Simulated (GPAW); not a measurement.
NaHF2 (R-3m), treated twice.

```xyz
4
Lattice="1.7370 1.0029 4.5833 -1.7370 1.0029 4.5833 0.0000 -2.0057 4.5833" Properties=species:S:1:pos:R:3 pbc="T T T"
Na    0.0000    0.0000    0.0000
H     0.0000    0.0000    6.8750
F     0.0000    0.0000    5.7420
F     0.0000    0.0000    8.0080
```

The cell and positions come from the Crystallography Open Database and are kept as given unless a step says otherwise.

The first (GPAW, G0W0 on LDA, PAW, 4×4×4 mesh, 108 bands, screening to 100 eV, Godby-Needs plasmon pole) moved the gap on the mesh from 6.60 eV to 11.14 eV.

Q: What gap does the second give (GPAW, G0W0 with rALDA vertex on LDA, PAW, 4×4×4 mesh, 50 bands, screening to 60 eV, Godby-Needs plasmon pole)?

11.55 eV, that is +0.41 eV from the first. 

These stock PAW sets were not made for GW.

In the G0W0 with rALDA vertex run levels were corrected at 2 k points alone, so a gap called «on the mesh» is the least over those, and an edge elsewhere would be missed.

Wall times in the study that this comes from, which may hold more runs than are used here (GPAW, LDA, NaHF2, 4 atoms, k-mesh 4×4×4, cutoff 600 eV), all on 4 MPI ranks of Arm Neoverse V2, shared host:

| run | bands | screening cutoff | frequencies | wall time |
| --- | --- | --- | --- | --- |
| states at fixed density | 118 | – | – | 23 s |
| GW | 108 | 100 eV | plasmon pole | 3.5 min |
| GW | 50 | 60 eV | plasmon pole | 62 s |

Each time is that of one step. Some steps read the files of earlier runs, which need not all be listed here.

[Paths, hosts, dates, memory and timing lines, banners, echoed tables and standing remarks are left out of the program output.]

[Logs are printed without paths, hosts, clocks, repeated set-up lines and the standing remarks that a program may print on its own settings, such as how far it seeks lower states.]

[Runs of the session that timed out or met a known fault of the program may be left out.]

[Hosts, paths, dates, database ids (printed as entryN), source tags and the programs' standing remarks are cut or masked in the printed files.]
